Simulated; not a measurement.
# Charge state +1 of Br_i (4-fold void) in CsBr (Pm-3m), part 2 of 2

Wanted: the geometry of Br_i (4-fold void) at charge +1 in CsBr (Pm-3m), and the states that it brings. We take a cell of 54 host atoms with 1 Br put in.

Plane-wave PAW DFT, PBEsol; relaxation and single points of a defect supercell at fixed charge in a uniform background.

So far. Step 2 (Geometry, PBEsol): Among the atoms that came to bonding distance: Br24–Br6 2.88 Å (from 4.24).

## Step 3: Levels and charges at this geometry

Level of this step: plane-wave PAW DFT, PBEsol; single point of a charged defect supercell on the structure relaxed with PBEsol; PAW set soft_1.

Defect states can disperse in a cell of this size, so the energy is taken again at a 2×2×2 shifted mesh, on the relaxed structure. This run also reports how far each state near the gap is spread.

The sampling is now a 2×2×2 shifted mesh.

Input file qp1.point/input.yaml:

```yaml
crystal:
  checkpoint: "../qp1.relax.run"
  host: checkpoint
total_charge: 1
basis:
  ecutwfc: 420
  xc_grid: 2
hamiltonian:
  xc: pbesol
  pseudopotentials: { kind: paw, paw: { folder: soft_1 }, xc_functional: pbe }
kpoints:
  mp_grid: { grid: [2, 2, 2], shift: [0.5, 0.5, 0.5] }
scf:
  occupations: { method: fermi_dirac, width: 0.01 }
  max_iter: 100
output:
  forces: true
  eigenvalues: true
  charged_corrections:
    epsilon: 2.98
    static_epsilon: 12.13
    defect_position: [0.666667, 0.166667, 0.75]
  eigenstates: { localisation: true }
  populations: true
  band_densities: [{ bands: [v1, v1] }, { bands: [c1, c1] }]
  write_density: true
  write_potential: true
  volumetric_format: npy
checkpoint:
  read: "../qp1.relax.run"
  write: "../qp1.point.run"
  compress: false
  write_wavefunctions: false
  write_every: 100000
```

Command:

```sh
> dft run input.yaml --threads 8 --pin off --max-ram 15073MiB --backend cpu --events-out ev --progress --plain --runs-dir out
```

Numbers of over 12 decimals in the logs are rounded to 6 here.

What it wrote:

```text
[...]
crystal.checkpoint: the structure is that of <dir>, a `relax` run, at its step 14: its result, under pbesol at a charge of 1 e; 55 atoms read, 0 with a starting moment; crystal.structure_sha256 for this input is
[...]
Crystal: 55 atoms, lattice volume = 2061.928 Å³
Basis set: ecut = 420 eV, 40339 PW (Γ), exchange–correlation on 180×180×180 points (8 copies of the dense FFT grid, shifted against one another)
Bands: 274, of which v1, the nominal top of the filled ones, is band 219 counted from 1 (218 counted from 0)
Symmetry: 1 space group operations
[...]
k-points: 4 of 8 (time reversal used)
[...]
Stability of the state it starts from, as read at its close in the unpolarized treatment: not read negative (Ritz values of 1 − χ₀K, real part plus size of imaginary part, from 1.0 to 1.2, by its mixing steps under no symmetry)
[...]
iter 1 solved again at ethr=1.20e-7 eV; its pass at ethr=3.10e-3 eV (dr2=5.24e-4 eV) is discarded
[...]
SCF iter   7: F=-227541.565569 eV  HF=-227541.565569 eV  |F-HF|=0.00e0  |Δ(HF+E_count)|=  2.91e-11  Δρ=1.49e-9  dr2=4.96e-14  ethr=1.00e-12  ⟨swp⟩=6.8  Hψ=4827  notcnv=0
SCF 1 converged in 7 iterations: F = -227541.565569 eV  dr2 = 4.96e-14
[...]
SCF converged after 7 iterations
Free energy (F): -227541.565569 eV
[...]
Internal energy: -227541.565569 eV  (E = F + TS)
E sigma→0 (E₀):  -227541.565569 eV
Fermi energy:    4.328602 eV
[...]
--- Forces (eV/Å), atoms counted from 1 ---
  atom   1  Cs     0.00042105    -0.00018043     0.00035730
  atom   2  Br    -0.00040525    -0.00004172    -0.00303560
  [... 19 atoms left out ...]
  atom  22  Br    -0.00054472    -0.00001585     0.00144154
  [... 1 atom left out ...]
  atom  24  Br    -0.00961128     0.00004456     0.00040821
  [... 5 atoms left out ...]
  atom  30  Br    -0.00050951    -0.00123796    -0.00043490
  [... 6 atoms left out ...]
  atom  37  Cs    -0.00094697    -0.00044215     0.00043204
  [... 2 atoms left out ...]
  atom  40  Br     0.00117792     0.00007666     0.00332958
  atom  41  Cs    -0.00095181     0.00031720     0.00022151
  atom  42  Br     0.01016380     0.00034545     0.00010960
  atom  43  Cs    -0.00051088     0.00045991     0.00035913
  [... 3 atoms left out ...]
  atom  47  Cs    -0.00112762    -0.00039917     0.00021257
  [... 7 atoms left out ...]
  atom  55  Br     0.01380746     0.00005005    -0.00079178
  max |Σ_I F_I| component: 3.90e-7 eV/Å
--- Charged-cell corrections in eV (Makov–Payne, q = +1.000 e, ε = 2.980 of the electrons, 12.130 with the ions) ---
[...]
E_corr1          = +0.538583  (monopole, q²α_M/2εL)
  F Makov-Payne    = n/a  (the rows are of the electrons' constant alone; dft place-levels tells what screens the charge)
[...]
--- Band table (eV) ---
[...]
[... further k-points left out ...]
--- Löwdin populations: 55 sites ---
  site symbol       q [e]
     0     Cs      8.2382
     1     Br      7.6630
  [... 19 atoms left out ...]
    21     Br      7.6625
  [... 1 atom left out ...]
    23     Br      7.1026
  [... 5 atoms left out ...]
    29     Br      7.6625
  [... 6 atoms left out ...]
    36     Cs      8.2443
  [... 2 atoms left out ...]
    39     Br      7.6630
    40     Cs      8.2443
    41     Br      7.4897
    42     Cs      8.2443
  [... 3 atoms left out ...]
    46     Cs      8.2443
  [... 7 atoms left out ...]
    54     Br      7.1043
  spilling = 0.005455 (of n_electrons = 438.000000)
--- Band densities, each state counted as filled ---
  window                                       electrons  max residual (eV)  cut levels
  bands: [v1, v1]                               2.000000             2.3e-9           0
  bands: [c1, c1]                               2.000000             1.1e-6           0
```

Run time: 1.8 min. Hardware: 8 threads of Arm Neoverse V2, shared host; peak memory 9.1 GiB; 14 min of CPU time.

Under PBEsol at a 2×2×2 shifted mesh the largest force component on this structure is 0.01 eV/Å.

From eigenstates.tsv, first k-point; energies on the run's zero. The participation number counts the atoms that a state is spread over, of 55; bands count from 0.

```csv
spin,band,energy (eV),occupation,participation,largest share on,share
both,213,3.287,2.00,14.8,Br26,0.10
both,214,3.296,2.00,24.9,Br44,0.06
both,215,3.302,2.00,20.5,Br48,0.07
both,216,3.306,2.00,19.9,Br38,0.07
both,217,3.338,2.00,26.5,Br32,0.05
both,218,3.363,2.00,24.6,Br20,0.05
both,219,5.293,0.00,3.8,Br24,0.33
both,220,8.397,0.00,53.6,Br20,0.02
both,221,8.481,0.00,48.2,Cs19,0.03
both,222,8.554,0.00,47.1,Cs33,0.04
both,223,8.772,0.00,36.6,Cs19,0.05
```

Under PBEsol at the first k-point of a 2×2×2 shifted mesh, the highest filled state is spread over 25 of 55 atoms, and the lowest empty one, 1.93 eV above it, is spread over 4 of 55 atoms.

Löwdin populations of the atoms near the centre, and their excess over far atoms of the same element, which can also hold differences between inequivalent host sites (the log counts sites from 0):

```csv
atom,distance from the centre (Å),electrons,excess
Br55,1.35,7.104,-0.545
Br42,2.29,7.490,-0.160
Cs47,2.66,8.244,0.003
Cs41,2.67,8.244,0.003
Br24,3.48,7.103,-0.547
Br22,3.76,7.663,0.013
Br40,3.86,7.663,0.014
Cs43,4.10,8.244,0.003
```

Smooth density of the highest filled band in the ac plane at fractional y = 0.167, through the centre, with atoms of Br within 0.45 Å of it.

Values in units of 1e-2 Å⁻³, 13 rows by 16 columns, each cell a mean:
```
0.0 0.0 0.0 0.0 0.0 0.0 0.0 0.0 0.0 0.0 0.0 0.0 0.0 0.0 0.0 0.0
0.0 0.0 0.0 0.0 0.0 0.0 0.0 0.0 0.0 0.0 0.0 0.0 0.0 0.0 0.0 0.0
0.0 0.0 0.0 0.0 0.0 0.0 0.0 0.0 0.0 0.0 0.0 0.0 0.0 0.0 0.0 0.0
0.0 0.0 0.0 0.0 0.0 0.0 0.0 0.0 0.0 0.0 0.0 0.0 0.0 0.0 0.0 0.0
0.0 0.0 0.0 0.0 0.0 0.0 0.0 0.0 0.0 0.0 0.0 0.0 0.0 0.0 0.0 0.0
0.0 0.5 0.4 0.8 0.3 0.0 0.4 0.9 0.5 0.7 0.1 0.1 0.8 0.4 0.6 0.1
0.1 1.5 1.2 2.1 0.7 0.1 0.8 2.4 1.3 1.7 0.1 0.3 2.2 0.6 2.3 0.3
0.0 0.3 0.3 0.4 0.2 0.0 0.2 0.3 0.2 0.3 0.0 0.1 0.4 0.2 0.5 0.1
0.0 0.0 0.0 0.0 0.0 0.0 0.0 0.0 0.0 0.0 0.0 0.0 0.0 0.0 0.0 0.0
0.0 0.2 0.2 0.2 0.1 0.0 0.1 0.2 0.1 0.2 0.0 0.1 0.2 0.1 0.3 0.1
0.1 1.5 1.2 1.9 0.7 0.1 0.8 2.2 1.2 1.6 0.1 0.3 2.0 0.6 2.2 0.3
0.1 0.7 0.6 1.1 0.4 0.0 0.5 1.2 0.7 0.9 0.1 0.2 1.1 0.5 1.0 0.2
0.0 0.0 0.0 0.0 0.0 0.0 0.0 0.0 0.0 0.0 0.0 0.0 0.0 0.0 0.0 0.0
```
Columns run along a (12.7 Å), rows up along c (12.7 Å). Atoms in or near the plane, at fractional coordinates: Br at (0.17, 0.16), Br at (0.17, 0.50), Br at (0.18, 0.83), Br at (0.50, 0.16), Br at (0.50, 0.50), Br at (0.41, 0.83), Br at (0.84, 0.16), Br at (0.84, 0.50), Br at (0.83, 0.83), Br at (0.60, 0.83).

Smooth density of the lowest empty band in the ac plane at fractional y = 0.167, through the centre, with atoms of Br within 0.45 Å of it.

Ten even steps from '0' (0.00 Å⁻³) to '9' (0.32 Å⁻³), each cell a mean:
```
000000000000000000000000000000000000
000000000000000000000000000000000000
000000011001220231023102200010000000
000121013002780394059129610131022100
000121012002560383048117510121012100
000000000000110120012001100000000000
000000000000000000000000000000000000
000000000000000000000000000000000000
000000000000000000000000000000000000
000000000000000000000000000000000000
000000000000000000000000000000000000
000000000000000000000000000000000000
000000000000000000000000000000000000
000000000000000000000000000000000000
000000000000000000000000000000000000
000000000000000000000000000000000000
000000000000000000000000000000000000
000000000000000000000000000000000000
000000000000000000000000000000000000
000000000000000000000000000000000000
000000000000000000000000000000000000
000000000000000000000000000000000000
000000000000000000000000000000000000
000000000000000000000000000000000000
```
Columns run along a (12.7 Å), rows up along c (12.7 Å). Atoms in or near the plane, at fractional coordinates: Br at (0.17, 0.16), Br at (0.17, 0.50), Br at (0.18, 0.83), Br at (0.50, 0.16), Br at (0.50, 0.50), Br at (0.41, 0.83), Br at (0.84, 0.16), Br at (0.84, 0.50), Br at (0.83, 0.83), Br at (0.60, 0.83).

Electrostatic potential energy in the ac plane at fractional y = 0.167, through the centre, with atoms of Br within 0.45 Å of it. With pseudopotentials it is smooth inside the atoms' cores, unlike the true potential.

Values in eV, 13 rows by 16 columns, each cell a mean:
```
  8   8   8   8   9   8   7   8   9   7   8   8   9   8   9   8
  9   5 -26 -26   5  -5 -35 -13  -3 -34 -17   6 -13 -34  -2   9
  9   4 -34 -34   4  -8 -44 -19  -6 -43 -23   5 -19 -43  -5   9
  8   8   7   7   8   7   5   7   8   5   7   8   8   6   8   8
  8   9   9   9   9   8   9   9   9   9   8   8   9   9   9   8
  9   7 -11  -4   9   9   9  -7 -15   6   9   9   3 -14   2   9
 10  -1 -50 -35   7  10   7 -34 -49   0  10   9 -15 -55 -17   9
  9   8  -2   2   9   9   9   4   1   8   9   9   6  -4   5   9
  8   9  10   9   8   7   8   9  10   9   7   8   9  10   9   8
  8   8   4   6   9   8   9   7   5   9   8   9   7   3   7   9
 10   0 -46 -32   7  10   7 -30 -44   1  10   9 -13 -51 -15   9
  9   5 -21 -11   8   9   8 -14 -24   5   9   9  -1 -24  -2   9
  8   9   9   9   9   8   9   9   9   9   8   9   9   9   9   8
```
Columns run along a (12.7 Å; values clipped at the 3rd and 97th percentile), rows up along c (12.7 Å). Atoms in or near the plane, at fractional coordinates: Br at (0.17, 0.16), Br at (0.17, 0.50), Br at (0.18, 0.83), Br at (0.50, 0.16), Br at (0.50, 0.50), Br at (0.41, 0.83), Br at (0.84, 0.16), Br at (0.84, 0.50), Br at (0.83, 0.83), Br at (0.60, 0.83).

## Step 4: One more run at this charge

The first relaxation is repeated from another random start, with a change in its input.

Input file qp1.try0/input.yaml:

```yaml
crystal:
  lattice:
    - [12.72793179, 0.0, 0.0]
    - [0.0, 12.72793179, 0.0]
    - [0.0, 0.0, 12.72793179]
  atoms:
    - { symbol: Cs, position: [0.0, 0.0, 0.0] }
    - { symbol: Br, position: [0.16666667, 0.16666667, 0.16666667] }
[... 2 atom lines left out ...]
    - { symbol: Cs, position: [0.0, 0.0, 0.66666667] }
[... 5 atom lines left out ...]
    - { symbol: Cs, position: [0.0, 0.33333333, 0.66666667] }
[... 10 atom lines left out ...]
    - { symbol: Br, position: [0.5, 0.16666667, 0.5] }
[... 1 atom line left out ...]
    - { symbol: Br, position: [0.5, 0.16666667, 0.83333333] }
[... 12 atom lines left out ...]
    - { symbol: Cs, position: [0.66666667, 0.0, 0.0] }
[... 2 atom lines left out ...]
    - { symbol: Br, position: [0.83333333, 0.16666667, 0.5] }
    - { symbol: Cs, position: [0.66666667, 0.0, 0.66666667] }
    - { symbol: Br, position: [0.83333333, 0.16666667, 0.83333333] }
    - { symbol: Cs, position: [0.66666667, 0.33333333, 0.0] }
[... 3 atom lines left out ...]
    - { symbol: Cs, position: [0.66666667, 0.33333333, 0.66666667] }
    - { symbol: Br, position: [0.83333333, 0.5, 0.83333333] }
[... 6 atom lines left out ...]
    - { symbol: Br, position: [0.666667, 0.166667, 0.75] }
  host:
    repeats: [3, 3, 3]
    atoms:
      - { symbol: Cs, position: [0.0, 0.0, 0.0] }
      - { symbol: Br, position: [0.5, 0.5, 0.5] }
total_charge: 1
basis:
  ecutwfc: 420
  xc_grid: 2
hamiltonian:
  xc: pbesol
  pseudopotentials: { kind: paw, paw: { folder: soft_1 }, xc_functional: pbe }
kpoints:
  mp_grid: { grid: [1, 1, 1], shift: [0.25, 0.25, 0.25] }
scf:
  occupations: { method: fixed }
  max_iter: 100
output:
  forces: true
  charged_corrections:
    epsilon: 2.98
    static_epsilon: 12.13
    defect_position: [0.666667, 0.166667, 0.75]
relax:
  f_tol: 0.02
  max_steps: 40
  random_displacement: { amplitude: 0.05, seed: 707 }
  constraints:
    - { sites: [0, 1, 2, 3, 4, 5, 6, 7, 8, 9, 10, 11, 12, 13, 14, 15, 16, 17, 18, 19, 20, 21, 22, 24, 25, 26, 27, 28, 29, 30, 31, 32, 33, 34, 35, 36, 37, 38, 39, 42, 43, 44, 45, 47, 48, 49, 50, 51, 52, 53], fix: xyz }
```

What it wrote:

```text
[...]
Crystal: 55 atoms, lattice volume = 2061.928 Å³
Basis set: ecut = 420 eV, 40339 PW (Γ), exchange–correlation on 180×180×180 points (8 copies of the dense FFT grid, shifted against one another)
Bands: 274, of which v1, the nominal top of the filled ones, is band 219 counted from 1 (218 counted from 0)
Symmetry: 1 space group operations
k-points: 1
[...]
SCF iter   1: F=—  HF=-227553.426585 eV  |F-HF|=—  |Δ(HF+E_count)|=         —  Δρ=3.13e-2  dr2=5.45e1  ethr=3.10e-3  ⟨swp⟩=7.0  Hψ=916  notcnv=0  defer=53
[...]
SCF iter   8: F=-227534.132473 eV  HF=-227534.132471 eV  |F-HF|=2.18e-6  |Δ(HF+E_count)|=   7.94e-5  Δρ=1.66e-5  dr2=8.40e-6  ethr=2.28e-9  ⟨swp⟩=3.0  Hψ=1132  notcnv=0
SCF 1 converged in 8 iterations: F = -227534.132473 eV  dr2 = 8.40e-6
[...]
relax step   1: F+E_penalty+E_count = -227534.13247322 eV  Δ(F+E_penalty+E_count) = +0.000e0 eV  max|allowed force component| = 9.741e0 eV/Å  Δτ_max = 0.0000 Å  (8 SCF iters, dr2 threshold 1.00e-5 eV, accepted)
[...]
relax step   2: F+E_penalty+E_count = -227537.81777054 eV  Δ(F+E_penalty+E_count) = -3.685e0 eV  max|allowed force component| = 4.137e0 eV/Å  Δτ_max = 0.1949 Å  (5 SCF iters, dr2 threshold 1.00e-4 eV, accepted)
[...]
relax step   5: F+E_penalty+E_count = -227540.89565264 eV  Δ(F+E_penalty+E_count) = -2.494e-1 eV  max|allowed force component| = 8.901e-2 eV/Å  Δτ_max = 0.2000 Å  (5 SCF iters, dr2 threshold 1.00e-4 eV, accepted)
[...]
[... 12 atoms left out ...]
  atom  37  Cs     0.00036366    -0.59603254     0.59948291
  [... 2 atoms left out ...]
  atom  40  Br    -0.04245870     0.00014782     0.11070403
  atom  41  Cs     0.00004695    -0.00072339     0.00110374
  atom  42  Br     0.00353313    -0.00057619     0.00098577
  atom  43  Cs     0.00025605     0.59607408     0.59938630
  [... 3 atoms left out ...]
  atom  47  Cs    -0.00005080    -0.00033652     0.00100361
  atom  48  Br    -0.03937924    -0.12346271    -0.02909099
  [... 6 atoms left out ...]
  atom  55  Br     0.00240645     0.00021743    -0.00056267
  max |Σ_I F_I| component: 3.47e-5 eV/Å
[...]
E_corr1          = -0.046628  (monopole, in the medium of both constants, with the held ions' static answer)
[...]
--- Band table (eV) ---
[...]
--- Relaxed structure (7 steps of the walk, 7 accepted, 0 SCFs on fresh bases) ---
  F+E_penalty+E_count = -227540.89673566 eV   max|allowed force component| = 6.169e-3 eV/Å
  atoms:
    - { symbol: Cs, position: [1.6666666915263955e-9, 1.666666691021749e-9, 0.0] }
    - { symbol: Br, position: [0.166667, 0.166667, 0.16666667] }
    [... 19 atoms left out ...]
    - { symbol: Br, position: [0.500000, 0.166667, 0.500000] }
    [... 1 atom left out ...]
    - { symbol: Br, position: [0.469863, 0.166681, 0.827722] }
    [... 12 atoms left out ...]
    - { symbol: Cs, position: [0.666667, 1.666666691021749e-9, 0.0] }
    [... 2 atoms left out ...]
    - { symbol: Br, position: [0.833333, 0.166667, 0.500000] }
    - { symbol: Cs, position: [0.666679, -0.027114, 0.640406] }
    - { symbol: Br, position: [0.863368, 0.166640, 0.827616] }
    - { symbol: Cs, position: [0.666667, 0.333333, 0.0] }
    [... 3 atoms left out ...]
    - { symbol: Cs, position: [0.666681, 0.360516, 0.640464] }
    - { symbol: Br, position: [0.833333, 0.500000, 0.83333333] }
    [... 6 atoms left out ...]
    - { symbol: Br, position: [0.666577, 0.166662, 0.809983] }
[key lines of the parts left out:]
SCF converged after 3 iterations
Free energy (F): -227540.896736 eV
Fermi energy:    3.438820 eV
```

The job ended after 86 s (8 threads; peak memory 3 GiB; 10 min of CPU time).

The run converged with other settings, drawn as a test and not checked for convergence; the results below rest on the first set.

What was changed: neighbours alone relax (within 2.8 A).

Its energy stands 0.669 eV above that of the sound run.

From the caveats of place-levels on the PBEsol run of this state at a 2×2×2 shifted mesh, each cut to its opening words:

- charge +1: it parts from the run at its places by a charge that spreads by about 3.8 Å along one vector (2.2 Å or more is wide), by its potential at epsilon 2.98, taken [...]
- charge +1: its alignment with the host at atomic sites is doubtful: the mean over the far sites moves by -0.1078 eV from their farther parts to their nearer, more than [...]
- charge +1: the far atoms show a dipole or second moment of the defect's charge, for which the correction takes or leaves out 0.194 eV: further moments aren't read, and [...]
- charge +1: its displacements don't fall off away from the defect: farther atoms stand 0.015 Å off the host's places

## Step 5: Summary of results

| Item | Value |
| --- | --- |
| charge | +1 |
| total moment | none, the run has no spin polarisation |
| energy gained in the first finished relaxation of this state as set up | 8.47 eV, from the start as set up |
| largest displacement from the places given at the start | 1.35 Å |
| neighbours of Br55 | Br 2.47, Br 2.89, Cs 3.43, Cs 3.43, Cs 3.43, Cs 3.43 Å |
| highest filled state at the first k-point | spread over 25 of 55 atoms |
| lowest empty state at the first k-point | 1.93 eV above it, spread over 4 of 55 atoms |

**Reading.** At charge +1 the cell relaxes by 8.47 eV from its start (a figure that depends in part on that start) in its first finished relaxation; after the last one (PBEsol) atoms stand up to 1.35 Å from the places given at the start; at the first k-point the highest filled state is spread over 25 of 55 atoms and the lowest empty one lies 1.93 eV above it. place-levels (PBEsol) holds charge +1 at 0 μB, and puts (+1/0) at 1.47 eV above the valence top, with a gap of 4.45 eV. The energy fell by 8.474 eV from the randomly displaced start; against the sites as typed, Br55 ends farthest off, by 1.35 Å, once the mean shift is taken out. Br55 ends 1.35 Å from where it was put, so the defect's name tells the start alone. Against a neutral run at the same places, place-levels reads the difference in charge as wide (3.80 Å where it is widest against the cell, wide from 2.20 Å); the carrier so read can be that of either run. Keep in mind: PBEsol makes the gap too small and tends to spread out bound carriers; spin–orbit coupling, which can matter with heavy atoms, is left out.

[Logs are printed without paths, hosts, clocks, repeated set-up lines and the standing remarks that a program may print on its own settings, such as how far it seeks lower states.]

[Hosts, paths, dates, database ids (printed as entryN), source tags and the programs' standing remarks are cut or masked in the printed files.]

[A defect's name tells the site on which it was built; relaxed atoms can leave that site.]

[For some hosts the program warned that the k-mesh of the response run may be too coarse for force constants and the static dielectric constant; such warnings are not shown here.]
